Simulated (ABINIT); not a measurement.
**Beyond one shot: MgTe (F-43m)**

Aim: iterate the self-energy on MgTe (F-43m) and follow the gap from cycle to cycle.

Program: ABINIT 10.8.3. Level of theory: LDA and many-body steps on it, plane waves. Results are calculated unless marked as measured.

### Step 1. The structure

Symmetry: F-43m, No. 216, cubic system. Conventional cell: a = 6.464 Å, b = 6.464 Å, c = 6.464 Å, α = 90.00°, β = 90.00°, γ = 90.00°. Nearest to Mg lie 4 Te at 2.80 Å. Te has 4 Mg at 2.80 Å nearest. Farther neighbours and most contacts between anions are not listed.

The cell and positions are those that the Materials Project relaxed with its own functionals (PBE, PBE+U or r2SCAN), kept fixed. Spin-orbit coupling is left out unless a step names it.

### Step 2. Empty states on the mesh, 4×4×4 mesh, 67 bands

This step: ABINIT 10.8.3; DFT, LDA, plane waves, norm-conserving pseudopotentials.

The sums over transitions need many empty states on a uniform mesh; this step solves for them.

run.abi reads:

```
acell 3*1.0 Angstrom
rprim 
  0.000000000000 3.231998823900 3.231998823900
  3.231998823900 0.000000000000 3.231998823900
  3.231998823900 3.231998823900 0.000000000000
ntypat 2
znucl 12 52
natom 2
typat 1 2
xred 
  0.000000000000 0.000000000000 0.000000000000
  0.750000000000 0.750000000000 0.750000000000
pp_dirpath "pseudos"
pseudos "Mg.upf, Te.upf"
ecut 39
ngkpt 4 4 4
nshiftk 1
shiftk 0 0 0
kptopt 1
chksymbreak 0
iscf -2
irdden 1
istwfk *1
nband 67
nbdbuf 6
tolwfr 1e-09
nstep 60
prtvol 0
indata_prefix "in"
outdata_prefix "out"
tmpdata_prefix "tmp"
```

Run with:

```sh
$ OMP_NUM_THREADS=1 mpirun -n 8 abinit run.abi > log
```

Numbers of over 12 decimals in the logs are rounded to 6 here.

Output:

```text
.Version 10.8.3 of ABINIT. v10.8.2 released Aug 2026.

 Symmetries : space group F-4 3 m (#216); Bravais cF (face-center cubic)
[... echo of the input left out ...]
== DATASET  1 ==================================================================
-   mpi_nproc: 8, omp_nthreads: 1 (-1 if OMP is not activated)

--- !DatasetInfo
iteration_state: {dtset: 1, }
dimensions: {natom: 2, nkpt: 8, mband: 67, nsppol: 1, nspinor: 1, nspden: 1, mpw: 5346, }
cutoff_energies: {ecut:  39.0, pawecutdg:  -1.0, }
[...]
1.26893    1.30038    1.30038    1.30038    1.31239    1.31239    1.31421    1.31421
   1.31421    1.35296    1.35296    1.35296    1.36644    1.36644    1.36644    1.45150
   1.50805    1.50813    1.51087
 prteigrs : prtvol=0 or 1, do not print more k-points.

== END DATASET(S) ==============================================================
================================================================================

 -outvars: echo values of variables after computation  --------
            nband          67
             nkpt           8
          spgroup         216
 [... the other variables as echoed above ...]

 Calculation completed.
```

The job ended after 9.5 s (8 MPI ranks of Arm Neoverse V1, shared host; peak memory 0.59 GiB).

This step gave:

```yaml
gap: 2.179 eV
k_of_the_valence_top: 0, 0, 0
k_of_the_conduction_bottom: 0, 0, 0
least_direct_gap: 2.179 eV
k_points_computed: 8
lowest_point_of_the_top_converged_band_above_the_valence_top: 34.69 eV
```

On this mesh the gap is 2.179 eV.

The density comes from a self-consistent run that is not shown.

### Step 3. Screening, 4×4×4 mesh, 61 bands, screening to 106.1 eV

The RPA dielectric matrix is built and inverted for each q.

This step: RPA screening on LDA, plane waves, norm-conserving pseudopotentials.

Edit run.abi of step 2 so:

```diff
@@ -20,10 +20,11 @@
 chksymbreak 0
-iscf -2
-irdden 1
 istwfk *1
-nband 67
-nbdbuf 6
-tolwfr 1e-09
-nstep 60
-prtvol 0
+occopt 1
+irdwfk 1
+optdriver 3
+nband 61
+ecuteps 3.9
+inclvkb 2
+awtr 1
+symchi 1
 indata_prefix "in"
```

Output:

```text
.Version 10.8.3 of ABINIT. v10.8.2 released Aug 2026.

 Symmetries : space group F-4 3 m (#216); Bravais cF (face-center cubic)
[... echo of the input left out ...]
== DATASET  1 ==================================================================
-   mpi_nproc: 8, omp_nthreads: 1 (-1 if OMP is not activated)

--- !DatasetInfo
iteration_state: {dtset: 1, }
dimensions: {natom: 2, nkpt: 8, mband: 61, nsppol: 1, nspinor: 1, nspden: 1, mpw: 5346, }
cutoff_energies: {ecut:  39.0, pawecutdg:  -1.0, }
electrons: {nelect:   3.40000000E+01, charge:   0.00000000E+00, occopt:   1.00000000E+00, tsmear:   1.00000000E-02, }

 SCREENING: Calculation of the susceptibility and dielectric matrices

 Based on a program developped by R.W. Godby, V. Olevano, G. Onida, and L. Reining.
 Incorporated in ABINIT by V. Olevano, G.-M. Rignanese, and M. Torrent.
.Using double precision arithmetic ; gwpc =  8

[... cell and pseudopotentials left out ...]
--------------------------------------------------------------------------------

 ==== K-mesh for the wavefunctions ====
 Number of points in the irreducible wedge :     8
[... list of points left out ...]
 Together with 24 symmetry operations and time-reversal symmetry
 yields    64 points in the full Brillouin Zone.

 ==== Q-mesh for the screening function ====
 Number of points in the irreducible wedge :     8
[... list of points left out ...]
 Together with 24 symmetry operations and time-reversal symmetry
 yields    64 points in the full Brillouin Zone.

 setmesh: FFT mesh size selected  =    32x   32x   32
          total number of points  =        32768

 vcoul_init : cutoff-mode = AUXILIARY_FUNCTION
 q-points for optical limit:   1
     1)      0.000010    0.000020    0.000030

- screening: taking advantage of time-reversal symmetry
- Maximum band index for partially occupied states nbvw = 17
- Remaining bands to be divided among processors   nbcw = 44
- Number of bands treated by each node ~5

 Number of electrons calculated from density =   34.0000; Expected =   34.0000
 average of density, n =  0.074617
 r_s =    1.4735
 omega_plasma =   26.3497 [eV]

 calculating chi0 at frequencies [eV] :
  1    0.000000E+00    0.000000E+00
  2    0.000000E+00    2.634966E+01

--------------------------------------------------------------------------------
  q-point number  1        q = ( 0.000000, 0.000000, 0.000000) [r.l.u.]
--------------------------------------------------------------------------------
[... chi0 elements left out ...]
 For q-point:  0.000010 0.000020 0.000030
  dielectric constant =   6.5791
  dielectric constant without local fields =   7.7351

  Average fulfillment of the sum rule on Im[epsilon] for q-point    1 :     32.40  [%]
[... wings left out ...]
  q-point number  2        q = ( 0.250000, 0.000000, 0.000000) [r.l.u.]
--------------------------------------------------------------------------------
[... chi0 elements left out ...]
  Average fulfillment of the sum rule on Im[epsilon] for q-point    2 :     41.00  [%]

 [... 6 further q-points ...]
```

Run time: 12 s. Hardware: 8 MPI ranks; peak memory 1.6 GiB.

Numbers from this step:

```yaml
eps_infinity_with_local_fields_on_this_mesh_along_the_program_s_q_direction: 6.579
the_same_without_local_fields: 7.735
plasma_frequency: 26.35 eV
plane_waves_in_the_screening_matrix: 169
```

Local fields lower ε∞ by 15 %.

### Step 4. G0W0

The self-energy is evaluated for the states that the input lists, and the levels follow from it, in one-shot runs by the linearised quasiparticle equation.

This step: G0W0 on LDA, plane waves, norm-conserving pseudopotentials.

Edit run.abi of step 3 so:

```diff
@@ -23,8 +23,15 @@
 irdwfk 1
-optdriver 3
+optdriver 4
 nband 61
+gwcalctyp 0
+ecutsigx 39
+symsigma 1
+nkptgw 1
+kptgw 
+  0.0000000000 0.0000000000 0.0000000000
+bdgw 
+  15 21
 ecuteps 3.9
-inclvkb 2
-awtr 1
-symchi 1
+irdscr 1
+ppmodel 1
 indata_prefix "in"
```

Output:

```text
.Version 10.8.3 of ABINIT. v10.8.2 released Aug 2026.

 Symmetries : space group F-4 3 m (#216); Bravais cF (face-center cubic)
[... echo of the input left out ...]
== DATASET  1 ==================================================================
-   mpi_nproc: 8, omp_nthreads: 1 (-1 if OMP is not activated)

--- !DatasetInfo
iteration_state: {dtset: 1, }
dimensions: {natom: 2, nkpt: 8, mband: 61, nsppol: 1, nspinor: 1, nspden: 1, mpw: 5346, }
cutoff_energies: {ecut:  39.0, pawecutdg:  -1.0, }
electrons: {nelect:   3.40000000E+01, charge:   0.00000000E+00, occopt:   1.00000000E+00, tsmear:   1.00000000E-02, }

 SIGMA: Calculation of the GW corrections

 Based on a program developped by R.W. Godby, V. Olevano, G. Onida, and L. Reining.
 Incorporated in ABINIT by V. Olevano, G.-M. Rignanese, and M. Torrent.
.Using double precision arithmetic ; gwpc =  8

[... cell and pseudopotentials left out ...]
--------------------------------------------------------------------------------

 ==== K-mesh for the wavefunctions ====
 Number of points in the irreducible wedge :     8
[... list of points left out ...]
 Together with 24 symmetry operations and time-reversal symmetry
 yields    64 points in the full Brillouin Zone.

 ==== Q-mesh for screening function ====
 Number of points in the irreducible wedge :     8
[... list of points left out ...]
 Together with 24 symmetry operations and time-reversal symmetry
 yields    64 points in the full Brillouin Zone.

 vcoul_init : cutoff-mode = AUXILIARY_FUNCTION
 q-points for optical limit:   1
     1)      0.000010    0.000020    0.000030
 setmesh: FFT mesh size selected  =    50x   50x   50
          total number of points  =       125000

 Number of electrons calculated from density =   34.0000; Expected =   34.0000
 average of density, n =  0.074617
 r_s =    1.4735
 omega_plasma =   26.3497 [eV]

 === KS Band Gaps ===
  >>>> For spin  1
   Minimum direct gap =   2.1792 [eV], located at k-point      :   0.0000  0.0000  0.0000
   Fundamental gap    =   2.1792 [eV], Top of valence bands at :   0.0000  0.0000  0.0000
                                       Bottom of conduction at :   0.0000  0.0000  0.0000
 SIGMA fundamental parameters:
 PLASMON POLE MODEL  1
 number of plane-waves for SigmaX                 5209
 number of plane-waves for SigmaC and W            169
 number of plane-waves for wavefunctions          5209
 number of bands                                    61
 number of independent spin polarizations            1
 number of spinorial components                      1
 number of k-points in IBZ                           8
 number of q-points in IBZ                           8
 number of symmetry operations                      24
 number of k-points in BZ                           64
 number of q-points in BZ                           64
 number of frequencies for dSigma/dE                 9
 frequency step for dSigma/dE [eV]                0.25
 number of omega for Sigma on real axis              0
 max omega for Sigma on real axis  [eV]           0.00
 zcut for avoiding poles [eV]                     0.10

 EPSILON^-1 parameters (SCR file):
 dimension of the eps^-1 matrix on file            169
 dimension of the eps^-1 matrix used               169
 number of plane-waves for wavefunctions          5209
 number of bands                                    61
 number of q-points in IBZ                           8
 number of frequencies                               2
 number of real frequencies                          1
 number of imag frequencies                          1

 matrix elements of self-energy operator (all in [eV])

 Perturbative Calculation

--- !SelfEnergy_ee
iteration_state: {dtset: 1, }
kpoint     : [   0.000,    0.000,    0.000, ]
spin       : 1
KS_gap     :    2.179
QP_gap     :    3.404
Delta_QP_KS:    1.225
data: !SigmaeeData |
     Band     E0 <VxcDFT>   SigX SigC(E0)      Z dSigC/dE  Sig(E)    E-E0       E
       15   2.493 -12.856 -14.868   1.632   0.789  -0.267 -13.156  -0.300   2.192
       16   2.493 -12.856 -14.868   1.632   0.789  -0.267 -13.156  -0.300   2.192
       17   2.493 -12.856 -14.868   1.632   0.789  -0.267 -13.156  -0.300   2.192
       18   4.672 -10.278  -6.103  -3.035   0.811  -0.233  -9.353   0.925   5.596
       19   7.903  -9.368  -4.708  -3.608   0.797  -0.255  -8.530   0.839   8.742
       20   7.903  -9.368  -4.708  -3.608   0.797  -0.255  -8.530   0.839   8.742
       21   7.903  -9.368  -4.708  -3.608   0.797  -0.255  -8.530   0.839   8.742

== END DATASET(S) ==============================================================
================================================================================

 -outvars: echo values of variables after computation  --------
           etotal      0.0000000000E+00
            nband          61
             nkpt           8
          spgroup         216
 [... the other variables as echoed above ...]

 Calculation completed.
```

Elapsed: 3.6 s, on 8 MPI ranks; peak memory 1.1 GiB; 28 s of CPU time.

Numbers from this step:

```
G0W0 gap on the points computed              : 3.404 eV
starting gap on the mesh                     : 2.179 eV
k of the valence top                         : 0, 0, 0
k of the conduction bottom                   : 0, 0, 0
Z at the valence top                         : 0.789
Z at the conduction bottom                   : 0.811
least direct G0W0 gap on the computed points : 3.404 eV
```

The gap on the mesh goes from 2.18 eV to 3.40 eV, a correction of +1.22 eV.

### Step 5. evGW0, cycle 1

This step: evGW0 on LDA, plane waves, norm-conserving pseudopotentials.

Edit run.abi of step 4 so:

```diff
@@ -25,10 +25,24 @@
 nband 61
-gwcalctyp 0
+gwcalctyp 10
 ecutsigx 39
 symsigma 1
-nkptgw 1
+nkptgw 8
 kptgw 
   0.0000000000 0.0000000000 0.0000000000
+  0.2500000000 0.0000000000 0.0000000000
+  0.5000000000 0.0000000000 0.0000000000
+  0.2500000000 0.2500000000 0.0000000000
+  0.5000000000 0.2500000000 0.0000000000
+  -0.2500000000 0.2500000000 0.0000000000
+  0.5000000000 0.5000000000 0.0000000000
+  -0.2500000000 0.5000000000 0.2500000000
 bdgw 
-  15 21
+  15 24
+  15 24
+  15 24
+  15 24
+  15 24
+  15 24
+  15 24
+  15 24
 ecuteps 3.9
```

Output:

```text
.Version 10.8.3 of ABINIT. v10.8.2 released Aug 2026.

 Symmetries : space group F-4 3 m (#216); Bravais cF (face-center cubic)
[... echo of the input left out ...]
== DATASET  1 ==================================================================
-   mpi_nproc: 8, omp_nthreads: 1 (-1 if OMP is not activated)

--- !DatasetInfo
iteration_state: {dtset: 1, }
dimensions: {natom: 2, nkpt: 8, mband: 61, nsppol: 1, nspinor: 1, nspden: 1, mpw: 5346, }
cutoff_energies: {ecut:  39.0, pawecutdg:  -1.0, }
electrons: {nelect:   3.40000000E+01, charge:   0.00000000E+00, occopt:   1.00000000E+00, tsmear:   1.00000000E-02, }

 SIGMA: Calculation of the GW corrections

 Based on a program developped by R.W. Godby, V. Olevano, G. Onida, and L. Reining.
 Incorporated in ABINIT by V. Olevano, G.-M. Rignanese, and M. Torrent.
.Using double precision arithmetic ; gwpc =  8

[... cell and pseudopotentials left out ...]
--------------------------------------------------------------------------------

 ==== K-mesh for the wavefunctions ====
 Number of points in the irreducible wedge :     8
[... list of points left out ...]
 Together with 24 symmetry operations and time-reversal symmetry
 yields    64 points in the full Brillouin Zone.

 ==== Q-mesh for screening function ====
 Number of points in the irreducible wedge :     8
[... list of points left out ...]
 Together with 24 symmetry operations and time-reversal symmetry
 yields    64 points in the full Brillouin Zone.

 vcoul_init : cutoff-mode = AUXILIARY_FUNCTION
 q-points for optical limit:   1
     1)      0.000010    0.000020    0.000030
 setmesh: FFT mesh size selected  =    50x   50x   50
          total number of points  =       125000

 Number of electrons calculated from density =   34.0000; Expected =   34.0000
[...]
spin       : 1
KS_gap     :    3.908
QP_gap     :    4.893
Delta_QP_KS:    0.985
data: !SigmaeeData |
     Band     E_DFT   <VxcDFT>   E(N-1)  <Hhartree>   SigX  SigC[E(N-1)]    Z     dSigC/dE  Sig[E(N)]  DeltaE  E(N)_pert E(N)_diago
[...]
--- !SelfEnergy_ee
iteration_state: {dtset: 1, }
kpoint     : [  -0.250,    0.500,    0.250, ]
spin       : 1
KS_gap     :    5.937
QP_gap     :    7.046
Delta_QP_KS:    1.109
data: !SigmaeeData |
     Band     E_DFT   <VxcDFT>   E(N-1)  <Hhartree>   SigX  SigC[E(N-1)]    Z     dSigC/dE  Sig[E(N)]  DeltaE  E(N)_pert E(N)_diago
[...]
23    13.462    -9.098    13.462    22.560    -3.433    -4.604     0.757    -0.320    -8.294     0.804    14.266    14.524
       24    13.804   -11.215    13.804    25.020    -5.208    -4.496     0.756    -0.322   -10.072     1.143    14.947    15.315

 New Fermi energy :        1.455976E-01 Ha ,    3.961913E+00 eV

 === QP Band Gaps ===
  >>>> For spin  1
   Minimum direct gap =   3.6996 [eV], located at k-point      :   0.0000  0.0000  0.0000
   Fundamental gap    =   3.6996 [eV], Top of valence bands at :   0.0000  0.0000  0.0000
                                       Bottom of conduction at :   0.0000  0.0000  0.0000

 writing QP data on file : out_QPS

 Convergence of QP corrections
 >>>>> For spin  1 <<<<<
.  kptgw no:  1; Maximum DeltaE = (   0.000   0.000) for band index:  4
.  kptgw no:  2; Maximum DeltaE = (  -0.300   0.000) for band index:  7
.  kptgw no:  3; Maximum DeltaE = (   0.893  -0.000) for band index:  8
[...]
.  kptgw no:  7; Maximum DeltaE = (   0.830  -0.000) for band index:  8
.  kptgw no:  8; Maximum DeltaE = (   0.967   0.001) for band index: 10

== END DATASET(S) ==============================================================
================================================================================

 -outvars: echo values of variables after computation  --------
           etotal      0.0000000000E+00
            nband          61
             nkpt           8
          spgroup         216
 [... the other variables as echoed above ...]

 Calculation completed.
```

The job ended after 31 s (8 MPI ranks; peak memory 2.7 GiB).

This step gave:

```yaml
quasiparticle_gap_on_the_mesh: 3.7 eV
gap_of_the_density_functional_on_the_mesh: 2.179 eV
k_of_the_valence_top: 0, 0, 0
k_of_the_conduction_bottom: 0, 0, 0
z_at_the_valence_top: 0.789
z_at_the_conduction_bottom: 0.811
least_direct_quasiparticle_gap_on_the_computed_points: 3.7 eV
```

Against G0W0 in ABINIT (4×4×4 mesh, 61 bands, screening to 106.1 eV, Godby-Needs plasmon pole), the gap moves by +0.296 eV. This first cycle still uses the starting levels; it takes the full correction, at all points of the mesh, and its linearised value is 3.404 eV.

### Step 6. evGW0, cycle 2

The corrected levels of the last cycle go back in.

Edit run.abi of step 5 so:

```diff
@@ -50,2 +50,3 @@
 ppmodel 1
+irdqps 1
 indata_prefix "in"
```

Output:

```text
.Version 10.8.3 of ABINIT. v10.8.2 released Aug 2026.

 Symmetries : space group F-4 3 m (#216); Bravais cF (face-center cubic)
[... echo of the input left out ...]
== DATASET  1 ==================================================================
-   mpi_nproc: 8, omp_nthreads: 1 (-1 if OMP is not activated)

--- !DatasetInfo
iteration_state: {dtset: 1, }
dimensions: {natom: 2, nkpt: 8, mband: 61, nsppol: 1, nspinor: 1, nspden: 1, mpw: 5346, }
cutoff_energies: {ecut:  39.0, pawecutdg:  -1.0, }
[...]
.  kptgw no:  3; Maximum DeltaE = (  -0.071  -0.000) for band index:  8
[...]
.  kptgw no:  7; Maximum DeltaE = (  -0.054  -0.000) for band index:  9
.  kptgw no:  8; Maximum DeltaE = (  -0.093  -0.000) for band index: 10

== END DATASET(S) ==============================================================
================================================================================

 -outvars: echo values of variables after computation  --------
           etotal      0.0000000000E+00
            nband          61
             nkpt           8
          spgroup         216
 [... the other variables as echoed above ...]

 Calculation completed.
```

Wall time 31 s (8 MPI ranks); peak memory 2.7 GiB.

Numbers from this step:

```
quasiparticle gap on the mesh                         : 3.568 eV
gap of the density functional on the mesh             : 2.179 eV
k of the valence top                                  : 0, 0, 0
k of the conduction bottom                            : 0, 0, 0
least direct quasiparticle gap on the computed points : 3.568 eV
```

Against the cycle before, the gap moves by −0.132 eV.

### Step 7. evGW0, cycle 3

run.abi is that of step 6.

Output:

```text
.Version 10.8.3 of ABINIT. v10.8.2 released Aug 2026.

 Symmetries : space group F-4 3 m (#216); Bravais cF (face-center cubic)
[... echo of the input left out ...]
== DATASET  1 ==================================================================
-   mpi_nproc: 8, omp_nthreads: 1 (-1 if OMP is not activated)

--- !DatasetInfo
iteration_state: {dtset: 1, }
dimensions: {natom: 2, nkpt: 8, mband: 61, nsppol: 1, nspinor: 1, nspden: 1, mpw: 5346, }
cutoff_energies: {ecut:  39.0, pawecutdg:  -1.0, }
[...]
.  kptgw no:  6; Maximum DeltaE = (   0.006   0.000) for band index: 10
.  kptgw no:  7; Maximum DeltaE = (   0.004   0.000) for band index:  9
.  kptgw no:  8; Maximum DeltaE = (   0.009  -0.001) for band index: 10

== END DATASET(S) ==============================================================
================================================================================

 -outvars: echo values of variables after computation  --------
           etotal      0.0000000000E+00
            nband          61
             nkpt           8
          spgroup         216
 [... the other variables as echoed above ...]

 Calculation completed.
```

Wall time 31 s (8 MPI ranks); peak memory 2.7 GiB.

Numbers from this step:

- quasiparticle gap on the mesh: 3.579 eV
- gap of the density functional on the mesh: 2.179 eV
- k of the valence top: 0, 0, 0
- k of the conduction bottom: 0, 0, 0
- least direct quasiparticle gap on the computed points: 3.579 eV

Against the cycle before, the gap moves by +0.011 eV.

(Part 1 of 3 ends here.)

[Paths, hosts, dates, memory and timing lines, banners, echoed tables and standing remarks are left out of the program output.]

[Logs are printed without paths, hosts, clocks, repeated set-up lines and the standing remarks that a program may print on its own settings, such as how far it seeks lower states.]

[Runs of the session that timed out or met a known fault of the program may be left out.]

[Hosts, paths, dates, database ids (printed as entryN), source tags and the programs' standing remarks are cut or masked in the printed files.]

[G0W0 gaps are taken among the corrected bands and points alone; a level outside them can change the order at an edge.]

[Where the unnamed code stands beside ABINIT at settings called matched, ABINIT's density can come from a denser mesh and the files from another edition; pairs whose starting gaps differed by over 0.03 eV were left out, so agreement reads better than it is.]
